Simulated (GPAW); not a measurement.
Entries from a set of simulations; values are calculated unless marked as measured.

### S K ELNES/XANES of S on a Se site in Cu2Se from DFT

The cell holds 18 atoms: 1 S, 5 Se and 12 Cu. Cell: a = 7.106 Å, b = 7.106 Å, c = 7.106 Å, α = 120.0°, β = 70.5°, γ = 99.6°. It derives from Cu2Se. S on a Se site, neutral, in a 18-site supercell of Cu2Se, atoms relaxed.

| Quantity | Value |
| --- | --- |
| method | X-ray absorption from dipole matrix elements to empty bands, plane-wave PAW PBE (and 2 further levels or steps) |
| program | GPAW 26.7.0 |
| settings of one run | absorber element S, edge K, core hole XCH, cutoff 400 eV, 2×3×3 k-mesh, smearing width 0.1 eV, charge keyword -1 e, hole distance 7.106 Å, k mesh spectrum 3×3×3, empty bands 138, core width tabulated 0.59 eV |
| cost | 7 runs, 24 min in all on 4 MPI ranks of Arm Neoverse V1, shared host (the runs of this entry) |
| notes | The mesh is coarse (0.36 Å⁻¹ between points), so small maxima may be mesh ripples. |
| absorber and edge | S K, atom 1 of the ground-state input (counted from 1) |
| surroundings | 1 Cu at 2.38 Å, 4 Cu at 2.39 Å, 1 Cu at 2.40 Å and 2 Cu at 2.41 Å (cubic; the defect atom itself) |
| highest intensity below 16 eV | 3.5 eV above the zero, height 2.88 |
| photon energy of the zero, with the added terms | 2467.6 eV (raw 2484.5 eV; uncertain by a few eV) |

The S K edge of atom 1, with 1 Cu at 2.38 Å, 4 Cu at 2.39 Å, 1 Cu at 2.40 Å and 2 Cu at 2.41 Å (cubic; the defect atom itself), has its highest intensity of the first 16 eV at 3.5 eV above the zero, near 2471 eV in photon energy (uncertain by a few eV), 2.9 times the mean level of the first 20 eV (Gaussian full width 0.9 eV up to 4 eV, rising linearly to 3.5 eV at 25 eV). The Cu K spectra of the 2 sites differ in shape by up to 5 % r.m.s. after the best shift, and their zeros spread over 0.07 eV.

[Hosts, paths, dates, database ids (printed as entryN), source tags and the programs' standing remarks are cut or masked in the printed files.]

[Lists of maxima count a maximum above −3 eV only where it reaches 4 % of the highest in the window and stands out from its surroundings by 2 % of it (1.5 % where it reaches 55 %); shoulders and weaker maxima are passed over, and of the rest the first, up to two pre-edge ones and the few strongest are named.]
